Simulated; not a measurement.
# Cs_Mg in MgF2 (P4_2/mnm), charge +1

How does the lattice of MgF2 (P4_2/mnm) respond to Cs_Mg at charge +1, and which states lie at the filling edge? The model is a cell of 72 host atoms with 1 Mg taken out and 1 Cs put in.

Method: plane-wave PAW DFT, PBEsol; relaxation and single points of a defect supercell at fixed charge in a uniform background.

**1. The structure**

The cell holds 72 atoms: 23 Mg, 48 F and 1 Cs. Cell: a = 9.279 Å, b = 9.279 Å, c = 9.191 Å, α = 90.0°, β = 90.0°, γ = 90.0°. It derives from MgF2 (space group P4_2/mnm). Nearest the centre at fractional (0.500, 0.500, 0.667): Cs68 at 0.00 Å, F15 at 1.99 Å, F71 at 1.99 Å, F48 at 2.00 Å, F28 at 2.00 Å, F54 at 2.00 Å, F34 at 2.00 Å, Mg62 at 3.06 Å. The cell carries charge +1.

Structure file:

```xyz
72
Lattice="9.2787 0.0000 0.0000 0.0000 9.2787 0.0000 0.0000 0.0000 9.1909" Properties=species:S:1:pos:R:3 pbc="T T T"
Mg    2.3197    2.3197    1.5318
Mg    0.0000    0.0000    0.0000
F     3.2315    3.2315    0.0000
F     3.7276    0.9118    1.5318
F     1.4079    1.4079    0.0000
F     0.9118    3.7276    1.5318
Mg    2.3197    2.3197    4.5955
Mg    0.0000    0.0000    3.0636
F     3.2315    3.2315    3.0636
F     3.7276    0.9118    4.5955
F     1.4079    1.4079    3.0636
F     0.9118    3.7276    4.5955
Mg    2.3197    2.3197    7.6591
Mg    0.0000    0.0000    6.1273
F     3.2315    3.2315    6.1273
F     3.7276    0.9118    7.6591
F     1.4079    1.4079    6.1273
F     0.9118    3.7276    7.6591
Mg    2.3197    6.9591    1.5318
Mg    0.0000    4.6394    0.0000
F     3.2315    7.8709    0.0000
F     3.7276    5.5512    1.5318
F     1.4079    6.0472    0.0000
F     0.9118    8.3669    1.5318
Mg    2.3197    6.9591    4.5955
Mg    0.0000    4.6394    3.0636
F     3.2315    7.8709    3.0636
F     3.7276    5.5512    4.5955
F     1.4079    6.0472    3.0636
F     0.9118    8.3669    4.5955
Mg    2.3197    6.9591    7.6591
Mg    0.0000    4.6394    6.1273
F     3.2315    7.8709    6.1273
F     3.7276    5.5512    7.6591
F     1.4079    6.0472    6.1273
F     0.9118    8.3669    7.6591
Mg    6.9591    2.3197    1.5318
Mg    4.6394    0.0000    0.0000
F     7.8709    3.2315    0.0000
F     8.3669    0.9118    1.5318
F     6.0472    1.4079    0.0000
F     5.5512    3.7276    1.5318
Mg    6.9591    2.3197    4.5955
Mg    4.6394    0.0000    3.0636
F     7.8709    3.2315    3.0636
F     8.3669    0.9118    4.5955
F     6.0472    1.4079    3.0636
F     5.5512    3.7276    4.5955
Mg    6.9591    2.3197    7.6591
Mg    4.6394    0.0000    6.1273
F     7.8709    3.2315    6.1273
F     8.3669    0.9118    7.6591
F     6.0472    1.4079    6.1273
F     5.5512    3.7276    7.6591
Mg    6.9591    6.9591    1.5318
Mg    4.6394    4.6394    0.0000
F     7.8709    7.8709    0.0000
F     8.3669    5.5512    1.5318
F     6.0472    6.0472    0.0000
F     5.5512    8.3669    1.5318
Mg    6.9591    6.9591    4.5955
Mg    4.6394    4.6394    3.0636
F     7.8709    7.8709    3.0636
F     8.3669    5.5512    4.5955
F     6.0472    6.0472    3.0636
F     5.5512    8.3669    4.5955
Mg    6.9591    6.9591    7.6591
Cs    4.6394    4.6394    6.1273
F     7.8709    7.8709    6.1273
F     8.3669    5.5512    7.6591
F     6.0472    6.0472    6.1273
F     5.5512    8.3669    7.6591
```

The host's dielectric constants go in as inputs: (2.03, 2.03, 2.06) for the electrons alone, (5.73, 5.73, 4.84) with the ions, from a response run on this crystal (DFPT, PBEsol) at that run's own cell.

The cell's shortest repeat is 9.2 Å.

The total moment is held at 2 μB.

**2. Relaxation, PBEsol**

Each atom starts 0.05 Å or so off its site in a random direction: a symmetric start keeps its symmetry, and would miss off-centre moves and Jahn–Teller distortions. Forces are taken at one point at (¼, ¼, ¼). The cell holds 1 electron fewer than the neutral one, with a uniform background that keeps it neutral on the whole. The moment is locked at 2 μB to get this spin state; other moments, where tried, are runs of their own.

Contents of qp1_M2.relax/input.yaml:

```yaml
crystal:
  lattice:
    - [4.63936861, 0.0, 0.0]
    - [0.0, 4.63936861, 0.0]
    - [0.0, 0.0, 3.06364118]
  atoms:
    - { symbol: Mg, position: [0.5, 0.5, 0.5] }
    - { symbol: Mg, position: [0.0, 0.0, 0.0] }
    - { symbol: F, position: [0.69653738, 0.69653738, 0.0] }
    - { symbol: F, position: [0.80346262, 0.19653738, 0.5] }
    - { symbol: F, position: [0.30346262, 0.30346262, 0.0] }
    - { symbol: F, position: [0.19653738, 0.80346262, 0.5] }
  supercell: [2, 2, 3]
  defects: [{ substitution: { at: 67, symbol: Cs } }]
total_charge: 1
basis:
  ecutwfc: 420
  xc_grid: 2
hamiltonian:
  xc: pbesol
  pseudopotentials: { kind: paw, paw: { folder: soft_1 }, xc_functional: pbe }
kpoints:
  mp_grid: { grid: [1, 1, 1], shift: [0.25, 0.25, 0.25] }
magnetization:
  spin_polarized: true
  initial_magnetization: 2
  spin_locking: { lock_magnetization: hard }
scf:
  occupations: { method: fixed }
  max_iter: 60
output:
  forces: true
  charged_corrections: { epsilon: [2.03, 2.03, 2.06], static_epsilon: [5.73, 5.73, 4.84] }
relax:
  f_tol: 0.02
  max_steps: 80
  random_displacement: { amplitude: 0.05, seed: 4220 }
checkpoint:
  write: "../qp1_M2.relax.run"
  compress: false
  write_wavefunctions: true
  write_every: 100000
```

The run is started by

```bash
$ dft run input.yaml --threads 4 --pin off --max-ram 15073MiB --backend cpu --events-out ev --progress --plain --runs-dir out
```

Numbers of over 12 decimals in the logs are rounded to 6 here.

Log:

```text
[... repeated set-up lines and file paths are left out, and long positions are rounded to six places ...]
Engine: dft, aarch64-unknown-linux-gnu
Pseudopotentials: kind: paw
Pseudopotential: Mg, paw, valence charge 10, recommended cutoff 420 eV (normal), soft_1/Mg.paw
Pseudopotential: F, paw, valence charge 7, recommended cutoff 420 eV (normal), soft_1/F.paw
Pseudopotential: Cs, paw, valence charge 9, recommended cutoff 420 eV (normal), soft_1/Cs.paw
Functional definition: PBEsol
  exchange = pbesol_x
  correlation = pbesol_c
Crystal: 72 atoms, lattice volume = 791.292 Å³
Basis set: ecut = 420 eV, 15483 PW (Γ), exchange–correlation on 128×128×128 points (8 copies of the dense FFT grid, shifted against one another)
Bands: 360, of which v1, the nominal top of the filled ones, is band 287 counted from 1 (286 counted from 0)
Symmetry: 1 space group operations
k-points: 1
Non-local potential: Mg, projectors of the file, l = 0: 3, l = 1: 2, l = 2: 1
Non-local potential: F, projectors of the file, l = 0: 2, l = 1: 2, l = 2: 1
Non-local potential: Cs, projectors of the file, l = 0: 3, l = 1: 2, l = 2: 2, l = 3: 2
PAW form: soft (Blöchl's): semilocal exchange-correlation on the pseudo side does not see the compensation charge
PAW frozen core: Mg, regenerated for the run's functional, and the local potential with it (the file was generated under x = pbe(κ = 0.804, μ = 0.219515), c = pbe(β = 0.066725))
PAW frozen core: F, regenerated for the run's functional, and the local potential with it (the file was generated under x = pbe(κ = 0.804, μ = 0.219515), c = pbe(β = 0.066725))
PAW frozen core: Cs, regenerated for the run's functional, and the local potential with it (the file was generated under x = pbe(κ = 0.804, μ = 0.219515), c = pbe(β = 0.066725))
PAW one-centre angular grid: Mg, 110 points (default); XC on 64 Gauss nodes
PAW one-centre angular grid: F, 110 points (default); XC on 64 Gauss nodes
PAW one-centre angular grid: Cs, 194 points (default); XC on 64 Gauss nodes
Initial density: superposition of atomic densities (chi_scale 0.1, normalization cell, long waves kept (reshape's long-wave potential 0.09 eV rms))
Starting moments: Σ|m| = 2 μB on 72 of 72 sites
Initial wavefunctions: pseudopotential atomic-orbital guess
Functional: x = pbesol(κ = 0.804, μ = 0.123457), c = pbesol(β = 0.046)
SCF iter   1: F=—  HF=-88117.962765 eV  |F-HF|=—  |Δ(HF+E_count)|=         —  Δρ=6.02e-2 (↑5.68e-2 ↓6.02e-2)  dr2=7.13e1  dr2_m=7.65e-1  M=2.000 μB ∫|m|=2.147 μB  β_m=0.30  ethr=3.10e-3  ⟨swp⟩=5.0  Hψ=2134  notcnv=0  defer=136
preconditioner: auto → Resta (q_TF=auto, 2.586 Å⁻¹)  ε∞=3.0  [insulator: Δε(μ)=0.509 eV  Ē_g=18.245 eV  n_scr=250 (ndim 8)  ℏωp=26.1 eV  f_vac=0.002  ε∞_Penn≈3.0]
spin=Collinear: Resta preconditioning applied to the charge; magnetization (m = ρ↑ − ρ↓) channel mixes plain (no charge-response kernel on spin).
SCF iter   2: F=—  HF=-88101.741721 eV  |F-HF|=—  |Δ(HF+E_count)|=    1.62e1  Δρ=3.65e-2 (↑3.39e-2 ↓3.65e-2)  dr2=2.92e1  dr2_m=4.07e-1  M=2.000 μB ∫|m|=2.129 μB  β_m=0.51  ethr=3.10e-3  ⟨swp⟩=2.0  Hψ=1302  notcnv=0  defer=140
SCF iter   3: F=—  HF=-88093.712646 eV  |F-HF|=—  |Δ(HF+E_count)|=    8.03e0  Δρ=1.00e-2 (↑9.47e-3 ↓1.00e-2)  dr2=3.36e0  dr2_m=3.65e-2  M=2.000 μB ∫|m|=2.086 μB  β_m=0.62  ethr=3.10e-3  ⟨swp⟩=2.5  Hψ=1241  notcnv=0  defer=140
SCF iter   4: F=—  HF=-88092.989482 eV  |F-HF|=—  |Δ(HF+E_count)|=   7.23e-1  Δρ=3.40e-3 (↑2.56e-3 ↓3.40e-3)  dr2=2.58e-1  dr2_m=5.23e-3  M=2.000 μB ∫|m|=2.092 μB  β_m=0.69  ethr=5.85e-4  ⟨swp⟩=2.5  Hψ=1112  notcnv=0  defer=140
SCF iter   5: F=—  HF=-88093.000806 eV  |F-HF|=—  |Δ(HF+E_count)|=   1.13e-2  Δρ=3.25e-3 (↑1.66e-3 ↓3.25e-3)  dr2=1.22e-1  dr2_m=7.43e-3  M=2.000 μB ∫|m|=2.083 μB  β_m=0.59  ethr=4.50e-5  ⟨swp⟩=3.0  Hψ=1146  notcnv=0  defer=142
SCF iter   6: F=—  HF=-88092.986720 eV  |F-HF|=—  |Δ(HF+E_count)|=   1.41e-2  Δρ=7.38e-4 (↑5.91e-4 ↓7.38e-4)  dr2=9.32e-3  dr2_m=2.87e-4  M=2.000 μB ∫|m|=2.085 μB  β_m=0.73  ethr=2.13e-5  ⟨swp⟩=3.0  Hψ=981  notcnv=0  defer=142
SCF iter   7: F=—  HF=-88092.996878 eV  |F-HF|=—  |Δ(HF+E_count)|=   1.02e-2  Δρ=4.37e-4 (↑2.96e-4 ↓4.37e-4)  dr2=2.66e-3  dr2_m=7.84e-5  M=2.000 μB ∫|m|=2.084 μB  β_m=0.61  ethr=1.62e-6  ⟨swp⟩=2.0  Hψ=1046  notcnv=0  defer=142
SCF iter   8: F=—  HF=-88092.996850 eV  |F-HF|=—  |Δ(HF+E_count)|=   2.77e-5  Δρ=7.11e-5 (↑6.89e-5 ↓7.11e-5)  dr2=1.03e-4  dr2_m=1.17e-6  M=2.000 μB ∫|m|=2.084 μB  β_m=0.78  ethr=4.64e-7  ⟨swp⟩=2.0  Hψ=978  notcnv=0  defer=142
SCF iter   9: F=—  HF=-88092.997044 eV  |F-HF|=—  |Δ(HF+E_count)|=   1.94e-4  Δρ=4.30e-5 (↑3.48e-5 ↓4.30e-5)  dr2=2.83e-5  dr2_m=4.97e-7  M=2.000 μB ∫|m|=2.084 μB  β_m=0.70  ethr=1.79e-8  ⟨swp⟩=2.0  Hψ=1116  notcnv=0  defer=142
SCF iter  10: F=-88092.997048 eV  HF=-88092.997050 eV  |F-HF|=1.24e-6  |Δ(HF+E_count)|=   5.50e-6  Δρ=2.18e-5 (↑1.89e-5 ↓2.18e-5)  dr2=7.87e-6  dr2_m=8.72e-8  M=2.000 μB ∫|m|=2.084 μB  ethr=1.74e-9  ⟨swp⟩=4.0  Hψ=2159  notcnv=0
SCF 1 converged in 10 iterations: F = -88092.997048 eV  dr2 = 7.87e-6
  greatest PAW one-centre occupation: 1.000 electrons in one spin orbital (limit 2), on the Mg atom at site 66 (counted from 0), in its partial waves of l = 0
relax step   1: F+E_penalty+E_count = -88092.99704836 eV  Δ(F+E_penalty+E_count) = +0.000e0 eV  max|allowed force component| = 6.164e0 eV/Å  Δτ_max = 0.0000 Å  (10 SCF iters, dr2 threshold 1.00e-5 eV, accepted)
[... the SCF cycles and remarks between the steps are left out from here to the last step ...]
relax step   2: F+E_penalty+E_count = -88097.48848679 eV  Δ(F+E_penalty+E_count) = -4.491e0 eV  max|allowed force component| = 2.176e0 eV/Å  Δτ_max = 0.1981 Å  (7 SCF iters, dr2 threshold 1.00e-4 eV, accepted)
relax step   3: F+E_penalty+E_count = -88098.98613034 eV  Δ(F+E_penalty+E_count) = -1.498e0 eV  max|allowed force component| = 5.056e-1 eV/Å  Δτ_max = 0.1697 Å  (8 SCF iters, dr2 threshold 1.00e-4 eV, accepted)
relax step   4: F+E_penalty+E_count = -88099.09480405 eV  Δ(F+E_penalty+E_count) = -1.087e-1 eV  max|allowed force component| = 2.171e-1 eV/Å  Δτ_max = 0.0862 Å  (8 SCF iters, dr2 threshold 1.60e-5 eV, accepted)
relax step   5: F+E_penalty+E_count = -88099.12505459 eV  Δ(F+E_penalty+E_count) = -3.025e-2 eV  max|allowed force component| = 3.160e-2 eV/Å  Δτ_max = 0.0177 Å  (7 SCF iters, dr2 threshold 2.95e-6 eV, accepted)
relax step   6: F+E_penalty+E_count = -88099.12541578 eV  Δ(F+E_penalty+E_count) = -3.612e-4 eV  max|allowed force component| = 8.419e-3 eV/Å  Δτ_max = 0.0026 Å  (6 SCF iters, accepted)
relax step   7: F+E_penalty+E_count = -88099.12546172 eV  Δ(F+E_penalty+E_count) = -4.594e-5 eV  max|allowed force component| = 3.886e-3 eV/Å  Δτ_max = 0.0012 Å  (7 SCF iters, accepted)
relax step   8: F+E_penalty+E_count = -88099.12548949 eV  Δ(F+E_penalty+E_count) = -2.777e-5 eV  max|allowed force component| = 4.182e-3 eV/Å  Δτ_max = 0.0023 Å  (7 SCF iters, accepted)
relax step   9: F+E_penalty+E_count = -88099.12552211 eV  Δ(F+E_penalty+E_count) = -3.262e-5 eV  max|allowed force component| = 8.138e-3 eV/Å  Δτ_max = 0.0045 Å  (7 SCF iters, accepted)
relax step  10: F+E_penalty+E_count = -88099.12561727 eV  Δ(F+E_penalty+E_count) = -9.515e-5 eV  max|allowed force component| = 9.471e-3 eV/Å  Δτ_max = 0.0130 Å  (9 SCF iters, accepted)
relax step  11: F+E_penalty+E_count = -88099.12584228 eV  Δ(F+E_penalty+E_count) = -2.250e-4 eV  max|allowed force component| = 4.501e-2 eV/Å  Δτ_max = 0.0994 Å  (10 SCF iters, accepted)
relax step  12: F+E_penalty+E_count = -88099.12640664 eV  Δ(F+E_penalty+E_count) = -5.644e-4 eV  max|allowed force component| = 2.691e-2 eV/Å  Δτ_max = 0.0323 Å  (7 SCF iters, dr2 threshold 2.03e-6 eV, accepted)
relax step  13: F+E_penalty+E_count = -88099.12959066 eV  Δ(F+E_penalty+E_count) = -3.184e-3 eV  max|allowed force component| = 8.367e-2 eV/Å  Δτ_max = 0.1131 Å  (10 SCF iters, accepted)
relax step  14: F+E_penalty+E_count = -88099.13250155 eV  Δ(F+E_penalty+E_count) = -2.911e-3 eV  max|allowed force component| = 1.222e-2 eV/Å  Δτ_max = 0.0365 Å  (8 SCF iters, dr2 threshold 2.50e-6 eV, accepted)
iter 1 solved again at ethr=5.18e-11 eV; its pass at ethr=3.10e-3 eV (dr2=2.97e-7 eV) is discarded
SCF iter   1: F=—  HF=-88099.132501 eV  |F-HF|=—  |Δ(HF+E_count)|=         —  Δρ=3.86e-6 (↑2.85e-6 ↓3.86e-6)  dr2=2.97e-7  dr2_m=1.64e-8  M=2.000 μB ∫|m|=2.120 μB  β_m=0.30  ethr=5.18e-11  ⟨swp⟩=1.0  Hψ=1748  notcnv=0  defer=136
SCF iter   2: F=—  HF=-88099.132502 eV  |F-HF|=—  |Δ(HF+E_count)|=   4.88e-8  Δρ=2.21e-6 (↑2.12e-6 ↓2.21e-6)  dr2=1.38e-7  dr2_m=4.30e-9  M=2.000 μB ∫|m|=2.120 μB  β_m=0.48  ethr=5.17e-11  ⟨swp⟩=2.0  Hψ=925  notcnv=0  defer=136
iter 3 did not close the SCF: its close was put off for a magnetic moment that had not settled (scf_convergence_deferred on its scf_iter line)
SCF iter   3: F=-88099.132502 eV  HF=-88099.132502 eV  |F-HF|=3.20e-9  |Δ(HF+E_count)|=   7.91e-8  Δρ=1.99e-6 (↑1.15e-6 ↓1.99e-6)  dr2=7.24e-8  dr2_m=3.92e-9  M=2.000 μB ∫|m|=2.120 μB  β_m=0.52  ethr=1.74e-11  ⟨swp⟩=3.0  Hψ=1692  notcnv=0
iter 4 did not close the SCF: its close was put off for a magnetic moment that had not settled (scf_convergence_deferred on its scf_iter line)
SCF iter   4: F=-88099.132502 eV  HF=-88099.132502 eV  |F-HF|=2.93e-8  |Δ(HF+E_count)|=   3.55e-8  Δρ=2.06e-6 (↑4.46e-7 ↓2.06e-6)  dr2=3.89e-8  dr2_m=5.92e-9  M=2.000 μB ∫|m|=2.120 μB  β_m=0.41  ethr=1.26e-11  ⟨swp⟩=2.0  Hψ=1710  notcnv=0
SCF iter   5: F=-88099.132502 eV  HF=-88099.132502 eV  |F-HF|=6.69e-10  |Δ(HF+E_count)|=   1.63e-9  Δρ=5.27e-7 (↑2.91e-7 ↓5.27e-7)  dr2=3.29e-9  dr2_m=3.66e-10  M=2.000 μB ∫|m|=2.120 μB  ethr=6.77e-12  ⟨swp⟩=1.5  Hψ=1700  notcnv=0
SCF 15 converged in 5 iterations: F = -88099.132502 eV  dr2 = 3.29e-9
relax step  15: F+E_penalty+E_count = -88099.13250166 eV  Δ(F+E_penalty+E_count) = -1.079e-7 eV  max|allowed force component| = 1.223e-2 eV/Å  Δτ_max = 0.0000 Å  (5 SCF iters, accepted)
NSCF: frozen V_eff on 1 k-points
the band table was solved once a step of the walk had ended and its energy, with any forces and stress, was formed, with the checks that follow a solve (3002 applications of the Hamiltonian). They found nothing against the state; [...]
SCF converged after 5 iterations
Magnetization: 2.0000 μB (288.0000 up, 286.0000 down)
Absolute magnetization: 2.1152 μB (∫|ρ↑−ρ↓|, with the PAW one-centre terms)
Spin contamination: 0.0019 ħ² per cell (⟨S²⟩ above its minimum at these occupations)
Per-site moments (μB) at R_I (Å): [(-1.1937153685634054e-5, 0.818266), (1.1339760580715121e-5, 0.808573), (0.000408276, 0.823124), [... 69 left out ...]
Free energy (F): -88099.132502 eV
Harris-Foulkes:  -88099.132502 eV  (|F-HF|=6.69e-10)
Internal energy: -88099.132502 eV  (E = F + TS)
E sigma→0 (E₀):  -88099.132502 eV
Fermi energy:    2.672273 (↑ 2.604218, ↓ 2.672273) eV
--- Per-component energies (eV) ---
  E_band       = -9411.183718
  E_kinetic    = 11322.731233
  E_local      = -65370.744297  (includes V_loc(G=0)·N_el)
  E_nonlocal   = 8717.200729
  E_hartree    = 23025.796668
  E_xc         = -4455.180244
  E_vxc        = -5662.173625  (∫ρ·V_xc dr)
  E_paw        = -21157.516441  (= ΣΔE_a)
  E_vpaw       = -4469.820221  (= ΣTr[D̂ρ^β])
  E_aug_tail   = 0.028657  (compensation charges beyond the density's cutoff)
  E_ewald      = -40184.984051
  E_core_change = 3.535245  (= ΣΔE_core)
  E_smearing   = -0.000000  (= −TS)
  E_closure    = -0.000000  (closes the sum)
  E_deformation_potential = 13.313516  (in the stress; not in F)
  Σ components = -88099.132502   (vs F -88099.132502, Δ=0.00e0)
--- Forces (eV/Å), atoms counted from 1 ---
  atom   1  Mg     0.00613821     0.00327398     0.00458019
  atom   2  Mg     0.00057595    -0.00491886    -0.00555251
  [... 12 atoms left out ...]
  atom  15  F      0.00968156     0.00796482     0.00464537
  [... 12 atoms left out ...]
  atom  28  F     -0.00137703     0.00217501     0.00215784
  [... 4 atoms left out ...]
  atom  33  F      0.00023306     0.00252590    -0.00028991
  atom  34  F     -0.00199673     0.00154014    -0.00348175
  [... 13 atoms left out ...]
  atom  48  F      0.00050423    -0.00055704     0.00413564
  [... 5 atoms left out ...]
  atom  54  F      0.00238932    -0.00523575    -0.00406946
  [... 1 atom left out ...]
  atom  56  Mg     0.00041180    -0.00250635     0.01223274
  [... 5 atoms left out ...]
  atom  62  Mg     0.00274982    -0.00362295    -0.00916116
  [... 5 atoms left out ...]
  atom  68  Cs    -0.00394523     0.00156498    -0.00041096
  [... 2 atoms left out ...]
  atom  71  F     -0.00748509    -0.00637675    -0.00542597
  [... 1 atom left out ...]
  max |Σ_I F_I| component: 1.74e-5 eV/Å
--- Charged-cell corrections in eV (Makov–Payne, q = +1.000 e, ε = [5.730, 5.730, 4.840]) ---
  F (periodic)     = -88099.132502  (uncorrected; the corrections below are reported, never added to it)
  E_corr1          = +0.406973  (monopole, q²α_M/2ε̄L, of the cell on which ε is isotropic)
  F Makov-Payne    = -88098.725529  (F + E_corr1; no measured alignment; for a localised charge, not one spread in a band: unchecked)
  no potential alignment in this run, which stands beside a crystal: run the host's input off dft write-host-input, and read the two finished runs by dft place-levels (neither reads a slab, a wire or a sheet, whose cell leaves a vacuum)
--- Band table (eV) ---
  k-point 0 ↑: bands = ["-67.9685", "-67.9675", "-67.9551", "-67.9521", [... 352 left out ...] "18.1357", "18.1475", "18.2070", "18.2459"]
  k-point 0 ↓: bands = ["-67.9689", "-67.9678", "-67.9551", "-67.9521", [... 352 left out ...] "18.1505", "18.1743", "18.2381", "18.2695"]
--- Relaxed structure (15 steps of the walk, 15 accepted, 0 SCFs on fresh bases) ---
  F+E_penalty+E_count = -88099.13250166 eV   max|allowed force component| = 1.223e-2 eV/Å
  atoms:
    - { symbol: Mg, position: [0.251979, 0.251593, 0.166676] }
    - { symbol: Mg, position: [-0.000842, 0.001129, 0.003589] }
    [... 12 atoms left out ...]
    - { symbol: F, position: [0.333834, 0.321639, 0.666611] }
    [... 12 atoms left out ...]
    - { symbol: F, position: [0.385859, 0.614398, 0.447751] }
    [... 4 atoms left out ...]
    - { symbol: F, position: [0.352415, 0.839122, 0.666724] }
    - { symbol: F, position: [0.386250, 0.614746, 0.885712] }
    [... 13 atoms left out ...]
    - { symbol: F, position: [0.607411, 0.392865, 0.467984] }
    [... 5 atoms left out ...]
    - { symbol: F, position: [0.607773, 0.393270, 0.865444] }
    [... 1 atom left out ...]
    - { symbol: Mg, position: [0.503770, 0.496697, 0.013351] }
    [... 5 atoms left out ...]
    - { symbol: Mg, position: [0.503644, 0.496641, 0.320090] }
    [... 5 atoms left out ...]
    - { symbol: Cs, position: [0.480067, 0.519939, 0.666718] }
    [... 2 atoms left out ...]
    - { symbol: F, position: [0.678371, 0.666259, 0.666880] }
    [... 1 atom left out ...]
```

It took 5.9 min on 4 threads of Arm Neoverse V2, shared host; peak memory 3.2 GiB.

The steps of the relaxation:

| step | energy less that of the first step (eV) | largest force component (eV/Å) |
| --- | --- | --- |
| 1 | 0.0000 | 6.1642 |
| 2 | -4.4914 | 2.1757 |
| 3 | -5.9891 | 0.5056 |
| 4 | -6.0978 | 0.2171 |
| 5 | -6.1280 | 0.0316 |
| 6 | -6.1284 | 0.0084 |
| 7 | -6.1284 | 0.0039 |
| 8 | -6.1284 | 0.0042 |
| 9 | -6.1285 | 0.0081 |
| 10 | -6.1286 | 0.0095 |
| 11 | -6.1288 | 0.0450 |
| 12 | -6.1294 | 0.0269 |
| 13 | -6.1325 | 0.0837 |
| 14 | -6.1355 | 0.0122 |
| 15 | -6.1355 | 0.0122 |

The atoms that moved most (Å, from the sites as typed, ahead of the random displacement, the mean shift of all atoms taken out):

| atom | dx | dy | dz | length |
| --- | --- | --- | --- | --- |
| F28 | -0.144 | 0.144 | -0.481 | 0.522 |
| F34 | -0.141 | 0.147 | 0.481 | 0.522 |
| F48 | 0.088 | -0.088 | -0.295 | 0.320 |
| F54 | 0.091 | -0.084 | 0.294 | 0.320 |
| F15 | -0.131 | -0.253 | -0.001 | 0.285 |
| F71 | 0.250 | 0.129 | 0.001 | 0.281 |
| Cs68 | -0.182 | 0.179 | 0.000 | 0.256 |
| Mg7 | -0.086 | -0.107 | -0.079 | 0.158 |

The largest force component ends at 0.0122 eV/Å, within the tolerance of 0.02 eV/Å. The energy fell by 6.14 eV, counted from the randomly displaced start.

Neighbours of Cs68 at the end:

| atom | distance (Å) |
| --- | --- |
| F15 | 2.286 |
| F71 | 2.287 |
| F28 | 2.363 |
| F34 | 2.363 |
| F54 | 2.474 |
| F48 | 2.474 |
| F35 | 3.188 |
| F33 | 3.190 |
| Mg62 | 3.201 |
| Mg56 | 3.201 |

(Part 1 of 2 ends here.)

[Logs are printed without paths, hosts, clocks, repeated set-up lines and the standing remarks that a program may print on its own settings, such as how far it seeks lower states.]

[Hosts, paths, dates, database ids (printed as entryN), source tags and the programs' standing remarks are cut or masked in the printed files.]

[A defect's name tells the site on which it was built; relaxed atoms can leave that site.]

[For some hosts the program warned that the k-mesh of the response run may be too coarse for force constants and the static dielectric constant; such warnings are not shown here.]
